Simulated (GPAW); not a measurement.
YN (P6_3/mmc), treated twice.

The structure is hexagonal, space group P6_3/mmc (No. 194). Conventional cell: a = 4.040 Å, b = 4.040 Å, c = 4.930 Å, α = 90.00°, β = 90.00°, γ = 120.00°. Nearest to Y lie 5 N at 2.33 to 2.46 Å. Nearest to N lie 5 Y at 2.33 to 2.46 Å. Farther neighbours and most contacts between anions are not listed.

```xyz
4
Lattice="4.0399 0.0000 0.0000 -2.0199 3.4986 0.0000 0.0000 0.0000 4.9298" Properties=species:S:1:pos:R:3 pbc="T T T"
Y     0.0000    2.3324    3.6974
Y     2.0199    1.1662    1.2325
N     0.0000    2.3324    1.2325
N     2.0199    1.1662    3.6974
```

The cell and positions are those that the Materials Project relaxed with its own functionals (PBE, PBE+U or r2SCAN), kept fixed. This is not the form that YN usually takes at ambient conditions.

The first (GPAW, G0W0 on LDA, PAW, 3×3×4 mesh, 108 bands, screening to 78 eV, Godby-Needs plasmon pole) moved the gap on the mesh from 0.65 eV to 1.34 eV.

**Question.** What gap does the second give (GPAW, G0W0 on LDA, PAW, 3×3×4 mesh, 108 bands, screening to 78 eV, full frequency, Hilbert transform)?

1.34 eV, that is +0.001 eV from the first. These two treatments agree here; that need not hold for other pole counts or grids.

These stock PAW sets were not made for GW.

In the G0W0 run levels were corrected at 2 k points alone, so a gap called «on the mesh» is the least over those, and an edge elsewhere would be missed.

Wall times in the study that this comes from, which may hold more runs than are used here (GPAW, LDA, YN, 4 atoms, cutoff 600 eV), all on 4 MPI ranks of Arm Neoverse V2, shared host:

| run | k-mesh | bands | screening cutoff | frequencies | wall time |
| --- | --- | --- | --- | --- | --- |
| SCF | 6×6×6 | – | – | – | 13 s |
| states at fixed density | 3×3×4 | 244 | – | – | 36 s |
| G0W0 | 3×3×4 | 108 | 78 eV | plasmon pole | 25 s |
| G0W0 | 3×3×4 | 108 | 78 eV | full frequency | 41 s |

Each time is that of one step. Some steps read the files of earlier runs, which need not all be listed here.

[Paths, hosts, dates, memory and timing lines, banners, echoed tables and standing remarks are left out of the program output.]

[Logs are printed without paths, hosts, clocks, repeated set-up lines and the standing remarks that a program may print on its own settings, such as how far it seeks lower states.]

[Runs of the session that timed out or met a known fault of the program may be left out.]

[Hosts, paths, dates, database ids (printed as entryN), source tags and the programs' standing remarks are cut or masked in the printed files.]
